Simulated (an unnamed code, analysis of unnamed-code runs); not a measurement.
# Li9S3N (Pm-3m), nudged elastic band: H transfer from N to S (q = +1), part 3 of 3

Wanted: path and barrier of a jump of H in Li9S3N (Pm-3m) at charge +1. The case: H transfer from N to S, in a cell of 104 host atoms with 1 H put in.

unnamed code; plane-wave PAW DFT, PBEsol; nudged elastic band between two relaxed defect structures at fixed charge in a uniform background.

So far, barrier forward (eV): step 4 (nudged elastic band, charge +1, PBEsol) 2.20; step 6 (barrier from single points, PBEsol, denser k-mesh) 2.19.

## (7) Single point at the start point, LDA

Three single points with LDA show how much the barrier depends on that choice; lattice and path are kept. The start is shown; top and end are run alike.

This step: plane-wave PAW DFT, LDA; single point of a defect supercell on a structure of the PBEsol path.

Contents of qp1.start.lda/input.yaml:

```yaml
crystal:
  lattice:
    - [10.90945599, 0.0, 0.0]
    - [0.0, 10.90945599, 0.0]
    - [0.0, 0.0, 10.90945599]
  atoms:
    - { symbol: Li, position: [0.39091464, 0.10821419, 0.39108142] }
    - { symbol: Li, position: [0.10746006, 0.10829729, 0.10882848] }
    - { symbol: Li, position: [0.38599794, 0.38692097, 0.38961241] }
    - { symbol: Li, position: [0.10762107, 0.39150359, 0.10844214] }
    - { symbol: Li, position: [0.39061483, 0.10848008, 0.10841415] }
    - { symbol: Li, position: [0.39092225, 0.39171223, 0.10806568] }
    - { symbol: Li, position: [0.24685088, 0.24770909, 0.24754766] }
    - { symbol: Li, position: [0.10735378, 0.39172879, 0.39111425] }
    - { symbol: Li, position: [0.10714786, 0.10804537, 0.39046747] }
    - { symbol: S, position: [0.24928932, 0.25014705, -0.00044406] }
    - { symbol: S, position: [-0.00069687, 0.25037583, 0.24959547] }
    - { symbol: S, position: [0.24951302, 0.00017313, 0.24959326] }
    - { symbol: "N", position: [-0.00066833, 0.00019989, 0.00087292] }
    - { symbol: Li, position: [0.39102293, 0.10848611, 0.89206775] }
    - { symbol: Li, position: [0.10723078, 0.10805691, 0.6078307] }
    - { symbol: Li, position: [0.39067763, 0.3916101, 0.8913399] }
    - { symbol: Li, position: [0.10694744, 0.39118536, 0.6083042] }
    - { symbol: Li, position: [0.3902826, 0.10779499, 0.60827238] }
    - { symbol: Li, position: [0.37741352, 0.37820621, 0.61256017] }
    - { symbol: Li, position: [0.24296694, 0.24382121, 0.75644413] }
    - { symbol: Li, position: [0.10763539, 0.39184345, 0.8920955] }
    - { symbol: Li, position: [0.10680956, 0.10771657, 0.89310675] }
    - { symbol: S, position: [0.24791257, 0.24877015, 0.49858348] }
    - { symbol: S, position: [-0.00066354, 0.24969228, 0.75050959] }
    - { symbol: S, position: [0.24883121, 0.00018889, 0.75051241] }
    - { symbol: "N", position: [-0.00067891, 0.00018528, 0.49944735] }
    - { symbol: Li, position: [0.38617078, 0.61357887, 0.38972017] }
    - { symbol: Li, position: [0.10773186, 0.60872181, 0.10849163] }
    - { symbol: Li, position: [0.39080472, 0.89228817, 0.39100819] }
    - { symbol: Li, position: [0.10736013, 0.8919174, 0.10877026] }
    - { symbol: Li, position: [0.390678, 0.60863872, 0.10783871] }
    - { symbol: Li, position: [0.39088993, 0.89186305, 0.10866698] }
    - { symbol: Li, position: [0.24688328, 0.75259335, 0.24757206] }
    - { symbol: Li, position: [0.10740223, 0.8923409, 0.39069147] }
    - { symbol: Li, position: [0.10712635, 0.60864267, 0.39088545] }
    - { symbol: S, position: [0.24931414, 0.750205, -0.00048186] }
    - { symbol: S, position: [-0.00068098, 0.74999836, 0.24960319] }
    - { symbol: S, position: [0.25085701, 0.5002068, 0.25141236] }
    - { symbol: "N", position: [-0.00066553, 0.50018997, 4.397e-05] }
    - { symbol: Li, position: [0.39081191, 0.60888928, 0.89140488] }
    - { symbol: Li, position: [0.10706868, 0.60901704, 0.60841778] }
    - { symbol: Li, position: [0.39093091, 0.89207381, 0.89200797] }
    - { symbol: Li, position: [0.10713254, 0.89214866, 0.6077614] }
    - { symbol: Li, position: [0.37709774, 0.62204017, 0.61240428] }
    - { symbol: Li, position: [0.39058118, 0.89253291, 0.60852645] }
    - { symbol: Li, position: [0.24302311, 0.75662762, 0.75649012] }
    - { symbol: Li, position: [0.10709431, 0.89268378, 0.89338361] }
    - { symbol: Li, position: [0.10740542, 0.60850993, 0.89181752] }
    - { symbol: S, position: [0.24795184, 0.75157523, 0.49864873] }
    - { symbol: S, position: [-0.00065234, 0.75070552, 0.75053114] }
    - { symbol: S, position: [0.25024612, 0.500123, 0.74815664] }
    - { symbol: "N", position: [-0.00067314, 0.50019459, 0.49993396] }
    - { symbol: Li, position: [0.89147739, 0.10826515, 0.39068554] }
    - { symbol: Li, position: [0.60791984, 0.10854323, 0.10847278] }
    - { symbol: Li, position: [0.89139327, 0.3917204, 0.39099765] }
    - { symbol: Li, position: [0.60774864, 0.39156694, 0.10787641] }
    - { symbol: Li, position: [0.89103851, 0.10824144, 0.10873743] }
    - { symbol: Li, position: [0.89104719, 0.39169006, 0.10865033] }
    - { symbol: Li, position: [0.75172988, 0.24774284, 0.24755116] }
    - { symbol: Li, position: [0.61275258, 0.38700334, 0.38973287] }
    - { symbol: Li, position: [0.60772366, 0.10802223, 0.39088036] }
    - { symbol: S, position: [0.74934036, 0.2501822, -0.00048641] }
    - { symbol: S, position: [0.49935257, 0.2517166, 0.25141463] }
    - { symbol: S, position: [0.74913569, 0.00018778, 0.24960703] }
    - { symbol: "N", position: [0.49933049, 0.00019743, 4.465e-05] }
    - { symbol: Li, position: [0.89182236, 0.1079571, 0.89335628] }
    - { symbol: Li, position: [0.60820681, 0.1078904, 0.60841205] }
    - { symbol: Li, position: [0.89117678, 0.39183514, 0.89198747] }
    - { symbol: Li, position: [0.62113516, 0.37800898, 0.61239885] }
    - { symbol: Li, position: [0.89128449, 0.10800635, 0.60774788] }
    - { symbol: Li, position: [0.89171077, 0.39139354, 0.60852719] }
    - { symbol: Li, position: [0.75574114, 0.24390821, 0.75644855] }
    - { symbol: Li, position: [0.60805063, 0.39165395, 0.89143689] }
    - { symbol: Li, position: [0.60760226, 0.10830554, 0.89180464] }
    - { symbol: S, position: [0.75071047, 0.24881439, 0.49867156] }
    - { symbol: S, position: [0.49925273, 0.25110374, 0.74815247] }
    - { symbol: S, position: [0.74984372, 0.00020674, 0.75052831] }
    - { symbol: "N", position: [0.49933377, 0.00018326, 0.49993406] }
    - { symbol: Li, position: [0.89151139, 0.6088245, 0.39111004] }
    - { symbol: Li, position: [0.60788537, 0.60867395, 0.10794342] }
    - { symbol: Li, position: [0.89137873, 0.89227254, 0.39063176] }
    - { symbol: Li, position: [0.60781438, 0.89167108, 0.1084338] }
    - { symbol: Li, position: [0.89081343, 0.6087124, 0.10840225] }
    - { symbol: Li, position: [0.89129111, 0.89213284, 0.10899092] }
    - { symbol: Li, position: [0.75173885, 0.75259115, 0.24760933] }
    - { symbol: Li, position: [0.60800974, 0.89237731, 0.39113884] }
    - { symbol: Li, position: [0.61247412, 0.61340255, 0.38961408] }
    - { symbol: S, position: [0.74936755, 0.75022493, -0.00051791] }
    - { symbol: S, position: [0.49937776, 0.74865075, 0.2514074] }
    - { symbol: S, position: [0.74779093, 0.50023528, 0.25140706] }
    - { symbol: "N", position: [0.49932151, 0.50018678, -0.00056344] }
    - { symbol: Li, position: [0.89128259, 0.60870031, 0.89205745] }
    - { symbol: Li, position: [0.62153753, 0.62233106, 0.61270388] }
    - { symbol: Li, position: [0.89176231, 0.89266801, 0.89329082] }
    - { symbol: Li, position: [0.6081072, 0.89235699, 0.60834542] }
    - { symbol: Li, position: [0.89150507, 0.60901446, 0.60831292] }
    - { symbol: Li, position: [0.89155321, 0.89239108, 0.60799524] }
    - { symbol: Li, position: [0.7558486, 0.75670804, 0.75660514] }
    - { symbol: Li, position: [0.60787718, 0.89214129, 0.89208932] }
    - { symbol: Li, position: [0.60781473, 0.6087521, 0.89121941] }
    - { symbol: S, position: [0.75071465, 0.75157648, 0.49870559] }
    - { symbol: S, position: [0.49929137, 0.74924229, 0.74817007] }
    - { symbol: S, position: [0.74838182, 0.50016037, 0.74816438] }
    - { symbol: "N", position: [0.49928939, 0.50014714, 0.49957439] }
    - { symbol: H, position: [0.49951549, 0.50043605, 0.5952027] }
total_charge: 1
basis:
  ecutwfc: 420
  xc_grid: 2
hamiltonian:
  xc: lda
kpoints:
  mp_grid: { grid: [1, 1, 1], shift: [0.25, 0.25, 0.25] }
scf:
  occupations: { method: fixed }
  max_iter: 120
output:
  forces: true
  eigenvalues: true
checkpoint:
  write: "../qp1.start.lda.run"
  compress: false
  write_wavefunctions: false
  write_every: 100000
```

Started as:

```bash
$ dft run input.yaml --threads 32 --pin off --max-ram 84787MiB --backend cuda --events-out ev --progress --plain --runs-dir out --max-vram 78GiB
```

Log:

```text
[...]
Crystal: 105 atoms, lattice volume = 1298.402 Å³
Basis set: ecut = 420 eV, 25413 PW (Γ), exchange–correlation on 150×150×150 points (8 copies of the dense FFT grid, shifted against one another)
Bands: 305, of which v1, the nominal top of the filled ones, is band 200 counted from 1 (199 counted from 0)
[...]
SCF iter   1: F=—  HF=-38516.833154 eV  |F-HF|=—  |Δ(HF+E_count)|=         —  Δρ=5.88e-3  dr2=3.90e-1  ethr=1.77e-3  ⟨swp⟩=4.0  Hψ=1019  notcnv=0  defer=102
[...]
SCF iter   2: F=—  HF=-38516.484080 eV  |F-HF|=—  |Δ(HF+E_count)|=   3.49e-1  Δρ=2.98e-3  dr2=8.80e-2  ethr=9.75e-5  ⟨swp⟩=2.0  Hψ=545  notcnv=0  defer=103
[...]
SCF iter   8: F=—  HF=-38516.407183 eV  |F-HF|=—  |Δ(HF+E_count)|=   4.18e-9  Δρ=1.08e-5  dr2=1.83e-6  ethr=8.03e-10  ⟨swp⟩=2.0  Hψ=308  notcnv=0  defer=26
SCF iter   9: F=-38516.407183 eV  HF=-38516.407183 eV  |F-HF|=1.22e-8  |Δ(HF+E_count)|=   3.40e-7  Δρ=2.06e-6  dr2=5.24e-8  ethr=2.50e-11  ⟨swp⟩=13.0  Hψ=1287  notcnv=0
SCF 1 converged in 9 iterations: F = -38516.407183 eV  dr2 = 5.24e-8
[...]
SCF converged after 9 iterations
[...]
--- Band table (eV) ---
[...]
```

It took 1.3 s on 1 × NVIDIA GB200 with 32 threads of Arm Neoverse V2, shared host; peak memory 1.3 GiB; 3.3 s of CPU time.

This step gave:

* free energy: -38516.4072 eV

## (8) Barrier from single points, LDA

Analysis of the runs above: barrier from LDA single points on the PBEsol path.

It gives:

| Item | Value |
| --- | --- |
| barrier forward | 2.164 eV |
| barrier backward | 0.1108 eV |
| end less start | 2.053 eV |

This gives 2.164 eV against the band's 2.199 eV.

## (9) Outcome

* barrier forward: 2.20 eV
* barrier backward: 0.12 eV
* end less start: 2.08 eV
* hop length: 2.19 Å
* band iterations, as the log counts them: 14
* barrier from single points, PBEsol, denser k-mesh: 2.19 eV
* barrier from single points, LDA: 2.16 eV

In words: The top of the band lies 2.20 eV above the start and 0.12 eV above the end. The ends differ by 2.08 eV, so they aren't like places or like states; the smaller barrier is only the way out of the higher one. For hydrogen, zero-point energy and tunnelling change the rate much, so no rate follows from this barrier alone. Across functionals on this path (PBEsol 2.199 and LDA 2.164 eV) the forward values spread by 0.035 eV. The order of the top as a saddle was not checked for all atoms, so a bent path could be lower. No image-charge correction is applied; it largely cancels along a path if the charge stays localised alike. Keep in mind: one k-point off the zone centre stands for the whole zone.

[Logs are printed without paths, hosts, clocks, repeated set-up lines and the standing remarks that a program may print on its own settings, such as how far it seeks lower states.]

[Hosts, paths, dates, database ids (printed as entryN), source tags and the programs' standing remarks are cut or masked in the printed files.]
